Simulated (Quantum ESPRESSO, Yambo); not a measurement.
## HfS2 (P-3m1): changed settings of a GW run in Yambo

What do changed inputs do to GW on HfS2 (P-3m1)?

Program: Yambo 5.3.0. Level of theory: PBE and many-body steps on it, plane waves. Results are calculated unless marked as measured.

### 1. The starting structure

The structure is trigonal, space group P-3m1 (No. 164). The conventional cell has a = 3.635 Å, b = 3.635 Å, c = 5.850 Å, α = 90.00°, β = 90.00°, γ = 120.00°. Nearest to Hf lie 6 S at 2.51 Å. S has 3 Hf at 2.51 Å nearest. Farther neighbours and most contacts between anions are not listed.

Structure file:

```cif
data_structure
_symmetry_space_group_name_H-M 'P 1'
_symmetry_Int_Tables_number 1
_cell_length_a 3.6350
_cell_length_b 3.6350
_cell_length_c 5.8500
_cell_angle_alpha 90.000
_cell_angle_beta 90.000
_cell_angle_gamma 120.000
_cell_volume 66.94
loop_
_atom_site_label
_atom_site_type_symbol
_atom_site_fract_x
_atom_site_fract_y
_atom_site_fract_z
_atom_site_occupancy
Hf1 Hf 0.00000 0.00000 0.00000 1
S2 S 0.66667 0.33333 0.76395 1
S3 S 0.33333 0.66667 0.23605 1
```

The lattice is a measured one from papers, the positions are the Materials Project's; both are kept fixed. Spin-orbit coupling is left out unless a step names it.

### 2. Base

This step: Yambo 5.3.0; G0W0 on PBE, plane waves, norm-conserving pseudopotentials.

G0W0 replaces the xc potential by the self-energy, built once from these orbitals. Only a window of levels is corrected, while the sums run over the empty bands that the input names.

gw1.in

```
HF_and_locXC
gw0
dyson
ppa
em1d
rim_cut
RandQpts= 1000000
RandGvec= 1 RL
EXXRLvcs= 50 Ry
VXCRLvcs= 200 Ry
Chimod= "HARTREE"
% BndsRnXp
 1 | 101 |
%
NGsBlkXp= 10 Ry
% LongDrXp
 1 | 1 | 1 |
%
% GbndRnge
 1 | 101 |
%
DysSolver= "n"
ExtendOut
PPAPntXp= 27.21138 eV
% QPkrange
 1 | 1 | 11 | 14 |
 12 | 12 | 11 | 14 |
 4 | 4 | 11 | 14 |
%
```

Started as:

```console
$ OMP_NUM_THREADS=1 mpirun -n 4 yambo -F gw1.in -J gw1 -C gw1 > gw1.log
```

The log of the run:

```text
 Yambo, version 5.3.0

 [02] CORE Variables Setup
 =========================

  [... cell, symmetries and grids as in the set-up ...]

  [02.05] Energies & Occupations
  ==============================

  [X] === General ===
  [X] Electronic Temperature                        :  0.000000  0.000000 [eV K]
  [X] Bosonic    Temperature                        :  0.000000  0.000000 [eV K]
  [X] Finite Temperature mode                       : no
  [X] El. density                                   :  0.35852E+24 [cm-3]
  [X] Fermi Level                                   :  7.263774 [eV]

  [X] === Gaps and Widths ===
  [X] Conduction Band Min                           :  1.222839 [eV]
  [X] Valence Band Max                              :  0.000000 [eV]
  [X] Filled Bands                                  :  12
  [X] Empty Bands                                   :   13  101
  [X] Direct Gap                                    :  1.935854 [eV]
  [X] Direct Gap localized at k                     :   4
  [X] Indirect Gap                                  :  1.222839 [eV]
  [X] Indirect Gap between kpts                     :   1  12
  [X] Last valence band width                       :  1.870397 [eV]
  [X] 1st conduction band width                     :  1.445559 [eV]

 [03] Transferred momenta grid and indexing
 ==========================================

 IBZ Q-points                                      :  24
 BZ  Q-points                                      :  144

 K/Q-points units:
 rlu = crystal or reduced units; cc = cartesian coordinates; iku = interal k-units

 Q [ 1]         [rlu]:  0.000000  0.000000  0.000000
 Q [ 2]         [rlu]:  0.000000  0.000000  0.250000
 Q [ 3]         [rlu]:  0.000000  0.000000 -0.500000
 Q [ 4]         [rlu]:  0.97008E-18  0.16667       0.0000
 Q [ 5]         [rlu]:  0.97008E-18  0.16667      0.25000
 Q [ 6]         [rlu]:  0.97008E-18  0.16667     -0.50000
 Q [ 7]         [rlu]:  0.19402E-17  0.33333       0.0000
 Q [ 8]         [rlu]:  0.19402E-17  0.33333      0.25000
 Q [ 9]         [rlu]:  0.19402E-17  0.33333     -0.50000
 Q [10]         [rlu]: -0.29102E-17 -0.50000       0.0000
     [... 12 further rows ...]
 Q [23]         [rlu]:  0.19402E-17  0.33333     -0.25000
 Q [24]         [rlu]: -0.166667  0.500000 -0.250000

 [04] Coloumb potential Random Integration (RIM)
 ===============================================

  [04.01] RIM initialization
  ==========================

  * Diagonal components only detected *

  8 x (sBL volume)        :  0.030505 [a.u.]
  sBZ random points       :  1000000
  Points outside the sBZ  :   7994252
  RL volume               :  0.549095 [a.u.]
  Integrated volume       :  0.549490 [a.u.]

  [04.02] RIM integrals
  =====================

  Gamma point sphere radius             :  0.056677 [a.u.]
  Points outside the sphere             :   799596
  [Int_sBZ(q=0) 1/q^2]*(Vol_sBZ)^(-1/3) =:  7.696334
                                 should be <:  7.795600

  Summary of Coulomb integrals for non-metallic bands |Q|[au] RIM/Bare

  Q [1] 0.100000E-4 0.987267 * Q [2] 0.142091 0.997993
  Q [4] 0.176033 1.082887 * Q [5] 0.226224 1.046306
  Q [22] 0.226224 1.044877 * Q [3] 0.284181 1.005970
  Q [13] 0.304899 1.028800 * Q [6] 0.334285 1.011919
  Q [14] 0.336382 1.022188 * Q [7] 0.352067 1.021675
  Q [23] 0.379658 1.017251 * Q [8] 0.379658 1.017729
[...]
Q [18] 0.545594 1.007704 * Q [11] 0.546881 1.009394
  Q [12] 0.599707 1.006933 * Q [19] 0.609797 1.007673
  Q [20] 0.626133 1.007174 * Q [21] 0.672764 1.005630

 [05] Dipoles
 ============

  [05.01] Setup: observables and procedures
  =========================================

  [WARNING] [x,Vnl] slows the Dipoles computation. To neglect it rename the ns.kb_pp file

 [06] Dynamic Dielectric Matrix (PPA)
 ====================================

 [WR./gw1//ndb.pp]---------------------------------------------------------------
  Brillouin Zone Q/K grids (IBZ/BZ)                :   24  144   24  144
  RL vectors                                       :   3501 [WF]
  Coulomb cutoff potential                         : none
  Electronic Temperature                           :  0.000000 [K]
  Bosonic    Temperature                           :  0.000000 [K]
  PPA    diel. fun.  energies                      : Perdew, Burke & Ernzerhof(X)+Perdew, Burke & Ernzerhof(C)
  wavefunctions                                    : Perdew, Burke & Ernzerhof(X)+Perdew, Burke & Ernzerhof(C)
  Global Gauge                                     : length
  X matrix size                                    :  251
  X band range                                     :    1  101
  X e/h energy range                               : -1.000000 -1.000000 [eV]
  X Time ordering                                  : R
  X Hxc Kernel                                     : HARTREE
  X Drude frequency                                :  0.000000  0.000000
  X poles                                          :  100.0000 [o/o]
  RL vectors in the sum                            :   3501
  [r,Vnl] included                                 : yes
  Field direction                                  :  0.577350E-5  0.577350E-5  0.577350E-5
  BZ energy Double Grid                            : no
  BZ energy DbGd points                            : 0
  BZ Q point size factor                           : -1.000000
  X Optical Averaged directions                    : none

 [07] Local Exchange-Correlation + Non-Local Fock
 ================================================

 [VXC] Plane waves :  21577
 [EXS] Plane waves :  2731

 QP @ state[ 1 ] K range:  1  1
 QP @ state[ 1 ] b range:  11  14
 QP @ state[ 2 ] K range:   4   4
 QP @ state[ 2 ] b range:  11  14
 QP @ state[ 3 ] K range:  12  12
 QP @ state[ 3 ] b range:  11  14

 [xc] Functional : Perdew, Burke & Ernzerhof(X)+Perdew, Burke & Ernzerhof(C)
 [xc] LIBXC used to calculate xc functional
  PP Number of Atomic Species                      :  2
  NLCC RL compoments                               :  21577
  PP Number of Atomic Species                      :  2
  NLCC RL compoments                               :  21577

 [xc] E_xc :  -10.56473 [Ha]
      E_xc :  -21.12946 [Ry]

  Local XC kind (lXC) : Perdew, Burke & Ernzerhof(X)+Perdew, Burke & Ernzerhof(C)
  Non-Local XC kind (nlXC) : Hartree-Fock

  Corrections @ K [1] :  [eV]
 <11|nlXC|11> = -16.10491 -0.27976E-18 <11|lXC|11> = -13.73191 -0.94415E-16
 <12|nlXC|12> = -15.86047  0.68109E-17 <12|lXC|12> = -13.39728  0.37763E-15
 <13|nlXC|13> = -8.067797  0.14628E-17 <13|lXC|13> = -13.39720 -0.47202E-16
 <14|nlXC|14> = -8.067987 -0.34002E-18 <14|lXC|14> = -13.39720  0.89815E-19

  Corrections @ K [4] :  [eV]
 <11|nlXC|11> = -15.76364 -0.32714E-17 <11|lXC|11> = -13.44846 -0.10665E-19
 <12|nlXC|12> = -15.94666 -0.10867E-16 <12|lXC|12> = -13.47252  0.18882E-15
[...]
Corrections @ K [12] :  [eV]
[...]
<12|nlXC|12> = -16.07502  0.92219E-17 <12|lXC|12> = -13.20695  0.94408E-16
 <13|nlXC|13> = -7.886532 -0.13941E-17 <13|lXC|13> = -12.38431 -0.28324E-15
 <14|nlXC|14> = -7.677158  0.12027E-18 <14|lXC|14> = -14.11545 -0.47211E-16

 [08] Dyson equation: Newton solver
 ==================================

  [08.01] G0W0 (W PPA)
  ====================

  [  GW  ] Bands range     :    1  101
  [GW/PPA] G damping       :  0.100000 [eV]

  QP @ state[ 1 ] K range:  1  1
  QP @ state[ 1 ] b range:  11  14
  QP @ state[ 2 ] K range:   4   4
  QP @ state[ 2 ] b range:  11  14
  QP @ state[ 3 ] K range:  12  12
  QP @ state[ 3 ] b range:  11  14

   Sc/G bands                                       :    1  101
   Sc/G damping                                     :  0.100000 ev
   Sc bands terminator                              : no
   Sx RL components                                 :  2731

   QP @ state[ 1 ] K range                          :  1  1
   QP @ state[ 1 ] b range                          :  11  14
   QP @ state[ 2 ] K range                          :   4   4
   QP @ state[ 2 ] b range                          :  11  14
   QP @ state[ 3 ] K range                          :  12  12
   QP @ state[ 3 ] b range                          :  11  14
   GF energies kind                                 : Perdew, Burke & Ernzerhof(X)+Perdew, Burke & Ernzerhof(C)
   GF WF`s kind                                     : Perdew, Burke & Ernzerhof(X)+Perdew, Burke & Ernzerhof(C)
   Xs energies kind                                 : Perdew, Burke & Ernzerhof(X)+Perdew, Burke & Ernzerhof(C)
   Xs WF`s kind                                     : Perdew, Burke & Ernzerhof(X)+Perdew, Burke & Ernzerhof(C)

 [11] Game Over & Game summary
```

Wall time 6 min (4 MPI ranks of Arm Neoverse V1, shared host); peak memory 1.8 GiB; 24 min of CPU time.

Numbers from this step:

| Item | Value |
| --- | --- |
| G0W0 gap on the points computed | 2.377 eV |
| starting gap on the mesh | 1.223 eV |
| k of the valence top | 0, 0, 0 |
| k of the conduction bottom | 0, -0.5, -0.5 |
| least direct G0W0 gap on the computed points | 3.205 eV |
| Z at the valence top | 0.7817 |
| Z at the conduction bottom | 0.8022 |

The gap on the mesh goes from 1.22 eV to 2.38 eV, a correction of +1.15 eV.

### 3. Field direction

gw2.in, as its differences from gw1.in of step 2:

```diff
@@ -16,3 +16,3 @@
 % LongDrXp
- 1 | 1 | 1 |
+ 0 | 0 | 1 |
 %
```

Started as:

```console
$ OMP_NUM_THREADS=1 mpirun -n 4 yambo -F gw2.in -J gw2 -C gw2 > gw2.log
```

The log of the run:

```text
 Yambo, version 5.3.0

 [02] CORE Variables Setup
 =========================

  [... cell, symmetries and grids as in the set-up ...]

  [02.05] Energies & Occupations
  ==============================

  [X] === General ===
  [X] Electronic Temperature                        :  0.000000  0.000000 [eV K]
  [X] Bosonic    Temperature                        :  0.000000  0.000000 [eV K]
  [X] Finite Temperature mode                       : no
  [X] El. density                                   :  0.35852E+24 [cm-3]
  [X] Fermi Level                                   :  7.263774 [eV]

  [X] === Gaps and Widths ===
  [X] Conduction Band Min                           :  1.222839 [eV]
  [X] Valence Band Max                              :  0.000000 [eV]
  [X] Filled Bands                                  :  12
  [X] Empty Bands                                   :   13  101
  [X] Direct Gap                                    :  1.935854 [eV]
  [X] Direct Gap localized at k                     :   4
  [X] Indirect Gap                                  :  1.222839 [eV]
  [X] Indirect Gap between kpts                     :   1  12
  [X] Last valence band width                       :  1.870397 [eV]
  [X] 1st conduction band width                     :  1.445559 [eV]

 [03] Transferred momenta grid and indexing
 ==========================================

 IBZ Q-points                                      :  24
 BZ  Q-points                                      :  144

 K/Q-points units:
 rlu = crystal or reduced units; cc = cartesian coordinates; iku = interal k-units

 Q [ 1]         [rlu]:  0.000000  0.000000  0.000000
 Q [ 2]         [rlu]:  0.000000  0.000000  0.250000
 Q [ 3]         [rlu]:  0.000000  0.000000 -0.500000
[...]
Local XC kind (lXC) : Perdew, Burke & Ernzerhof(X)+Perdew, Burke & Ernzerhof(C)
  Non-Local XC kind (nlXC) : Hartree-Fock

  Corrections @ K [1] :  [eV]
 <11|nlXC|11> = -16.10491 -0.27976E-18 <11|lXC|11> = -13.73191 -0.94415E-16
 <12|nlXC|12> = -15.86047  0.68109E-17 <12|lXC|12> = -13.39728  0.37763E-15
 <13|nlXC|13> = -8.067797  0.14628E-17 <13|lXC|13> = -13.39720 -0.47202E-16
[...]
Corrections @ K [4] :  [eV]
[...]
Corrections @ K [12] :  [eV]
[...]
<13|nlXC|13> = -7.886532 -0.13941E-17 <13|lXC|13> = -12.38431 -0.28324E-15
 <14|nlXC|14> = -7.677158  0.12027E-18 <14|lXC|14> = -14.11545 -0.47211E-16

 [08] Dyson equation: Newton solver
 ==================================

  [08.01] G0W0 (W PPA)
  ====================

  [  GW  ] Bands range     :    1  101
  [GW/PPA] G damping       :  0.100000 [eV]

  QP @ state[ 1 ] K range:  1  1
  QP @ state[ 1 ] b range:  11  14
  QP @ state[ 2 ] K range:   4   4
  QP @ state[ 2 ] b range:  11  14
  QP @ state[ 3 ] K range:  12  12
  QP @ state[ 3 ] b range:  11  14

   Sc/G bands                                       :    1  101
   Sc/G damping                                     :  0.100000 ev
   Sc bands terminator                              : no
   Sx RL components                                 :  2731

   QP @ state[ 1 ] K range                          :  1  1
   QP @ state[ 1 ] b range                          :  11  14
   QP @ state[ 2 ] K range                          :   4   4
   QP @ state[ 2 ] b range                          :  11  14
   QP @ state[ 3 ] K range                          :  12  12
   QP @ state[ 3 ] b range                          :  11  14
   GF energies kind                                 : Perdew, Burke & Ernzerhof(X)+Perdew, Burke & Ernzerhof(C)
   GF WF`s kind                                     : Perdew, Burke & Ernzerhof(X)+Perdew, Burke & Ernzerhof(C)
   Xs energies kind                                 : Perdew, Burke & Ernzerhof(X)+Perdew, Burke & Ernzerhof(C)
   Xs WF`s kind                                     : Perdew, Burke & Ernzerhof(X)+Perdew, Burke & Ernzerhof(C)

 [11] Game Over & Game summary
```

It took 6 min on 4 MPI ranks; peak memory 1.8 GiB; 24 min of CPU time.

This step gave:

| Quantity | Value |
| --- | --- |
| G0W0 gap on the points computed | 2.524 eV |
| starting gap on the mesh | 1.223 eV |
| k of the valence top | 0, 0, 0 |
| k of the conduction bottom | 0, -0.5, -0.5 |
| least direct G0W0 gap on the computed points | 3.352 eV |
| Z at the valence top | 0.7857 |
| Z at the conduction bottom | 0.8064 |

Against G0W0 in Yambo (6×6×4 mesh, 101 bands, screening to 136.1 eV, Godby-Needs plasmon pole), the gap moves by +0.147 eV.

### 4. Core charge in Vxc

gw3.in, as its differences from gw2.in of step 3:

```diff
@@ -16,3 +16,3 @@
 % LongDrXp
- 0 | 0 | 1 |
+ 1 | 1 | 1 |
 %
@@ -29 +29,2 @@
 %
+UseNLCC
```

Started as:

```console
$ OMP_NUM_THREADS=1 mpirun -n 4 yambo -F gw3.in -J gw3,gw1_W -C gw3 > gw3.log
```

The log of the run:

```text
 Yambo, version 5.3.0

 [02] CORE Variables Setup
 =========================

  [... cell, symmetries and grids as in the set-up ...]

  [02.05] Energies & Occupations
  ==============================

  [X] === General ===
  [X] Electronic Temperature                        :  0.000000  0.000000 [eV K]
  [X] Bosonic    Temperature                        :  0.000000  0.000000 [eV K]
  [X] Finite Temperature mode                       : no
  [X] El. density                                   :  0.35852E+24 [cm-3]
[...]
QP @ state[ 2 ] b range                          :  11  14
   QP @ state[ 3 ] K range                          :  12  12
   QP @ state[ 3 ] b range                          :  11  14
   GF energies kind                                 : Perdew, Burke & Ernzerhof(X)+Perdew, Burke & Ernzerhof(C)
   GF WF`s kind                                     : Perdew, Burke & Ernzerhof(X)+Perdew, Burke & Ernzerhof(C)
   Xs energies kind                                 : Perdew, Burke & Ernzerhof(X)+Perdew, Burke & Ernzerhof(C)
   Xs WF`s kind                                     : Perdew, Burke & Ernzerhof(X)+Perdew, Burke & Ernzerhof(C)

 [11] Game Over & Game summary
```

Run time: 1.8 min. Hardware: 4 MPI ranks; peak memory 1.7 GiB; 7 min of CPU time.

Numbers from this step:

```yaml
g0w0_gap_on_the_points_computed: 2.498 eV
starting_gap_on_the_mesh: 1.223 eV
k_of_the_valence_top: 0, 0.1667, 0
k_of_the_conduction_bottom: 0, -0.5, -0.5
least_direct_g0w0_gap_on_the_computed_points: 3.399 eV
```

Against G0W0 in Yambo (6×6×4 mesh, 101 bands, screening to 136.1 eV, Godby-Needs plasmon pole), the gap moves by +0.121 eV.

### 5. No random integration

gw4.in, as its differences from gw3.in of step 4:

```diff
@@ -6,3 +6,3 @@
 rim_cut
-RandQpts= 1000000
+RandQpts= 0
 RandGvec= 1 RL
@@ -29,2 +29 @@
 %
-UseNLCC
```

Started as:

```console
$ OMP_NUM_THREADS=1 mpirun -n 4 yambo -F gw4.in -J gw4,gw1_W -C gw4 > gw4.log
```

The log of the run:

```text
 Yambo, version 5.3.0

 [02] CORE Variables Setup
 =========================

  [... cell, symmetries and grids as in the set-up ...]

  [02.05] Energies & Occupations
  ==============================

  [X] === General ===
  [X] Electronic Temperature                        :  0.000000  0.000000 [eV K]
  [X] Bosonic    Temperature                        :  0.000000  0.000000 [eV K]
  [X] Finite Temperature mode                       : no
  [X] El. density                                   :  0.35852E+24 [cm-3]
  [X] Fermi Level                                   :  7.263774 [eV]

  [X] === Gaps and Widths ===
  [X] Conduction Band Min                           :  1.222839 [eV]
  [X] Valence Band Max                              :  0.000000 [eV]
  [X] Filled Bands                                  :  12
  [X] Empty Bands                                   :   13  101
  [X] Direct Gap                                    :  1.935854 [eV]
  [X] Direct Gap localized at k                     :   4
  [X] Indirect Gap                                  :  1.222839 [eV]
  [X] Indirect Gap between kpts                     :   1  12
  [X] Last valence band width                       :  1.870397 [eV]
  [X] 1st conduction band width                     :  1.445559 [eV]

 [03] Transferred momenta grid and indexing
 ==========================================

 IBZ Q-points                                      :  24
 BZ  Q-points                                      :  144

 K/Q-points units:
 rlu = crystal or reduced units; cc = cartesian coordinates; iku = interal k-units

 Q [ 1]         [rlu]:  0.000000  0.000000  0.000000
 Q [ 2]         [rlu]:  0.000000  0.000000  0.250000
 Q [ 3]         [rlu]:  0.000000  0.000000 -0.500000
[...]
Q [ 8]         [rlu]:  0.19402E-17  0.33333      0.25000
 Q [ 9]         [rlu]:  0.19402E-17  0.33333     -0.50000
 Q [10]         [rlu]: -0.29102E-17 -0.50000       0.0000
     [... 12 further rows ...]
 Q [23]         [rlu]:  0.19402E-17  0.33333     -0.25000
 Q [24]         [rlu]: -0.166667  0.500000 -0.250000

 [04] Dipoles
 ============

  [04.01] Setup: observables and procedures
  =========================================

 [05] Dynamic Dielectric Matrix (PPA)
 ====================================

   Sc/G bands                                       :    1  101
   Sc/G damping                                     :  0.100000 ev
   Sc bands terminator                              : no
   Sx RL components                                 :  2731

   QP @ state[ 1 ] K range                          :  1  1
   QP @ state[ 1 ] b range                          :  11  14
   QP @ state[ 2 ] K range                          :   4   4
   QP @ state[ 2 ] b range                          :  11  14
   QP @ state[ 3 ] K range                          :  12  12
   QP @ state[ 3 ] b range                          :  11  14
   GF energies kind                                 : Perdew, Burke & Ernzerhof(X)+Perdew, Burke & Ernzerhof(C)
   GF WF`s kind                                     : Perdew, Burke & Ernzerhof(X)+Perdew, Burke & Ernzerhof(C)
   Xs energies kind                                 : Perdew, Burke & Ernzerhof(X)+Perdew, Burke & Ernzerhof(C)
   Xs WF`s kind                                     : Perdew, Burke & Ernzerhof(X)+Perdew, Burke & Ernzerhof(C)

 [10] Game Over & Game summary
```

It took 1.8 min on 4 MPI ranks; peak memory 1.7 GiB; 7 min of CPU time.

This step gave:

```yaml
g0w0_gap_on_the_points_computed: 2.361 eV
starting_gap_on_the_mesh: 1.223 eV
k_of_the_valence_top: 0, 0, 0
k_of_the_conduction_bottom: 0, -0.5, -0.5
least_direct_g0w0_gap_on_the_computed_points: 3.189 eV
z_at_the_valence_top: 0.7847
z_at_the_conduction_bottom: 0.8053
```

(Part 1 of 2 ends here.)

[Paths, hosts, dates, memory and timing lines, banners, echoed tables and standing remarks are left out of the program output.]

[Logs are printed without paths, hosts, clocks, repeated set-up lines and the standing remarks that a program may print on its own settings, such as how far it seeks lower states.]

[Runs of the session that timed out or met a known fault of the program may be left out.]

[Hosts, paths, dates, database ids (printed as entryN), source tags and the programs' standing remarks are cut or masked in the printed files.]

[This study's Quantum ESPRESSO runs used version 7.5.]
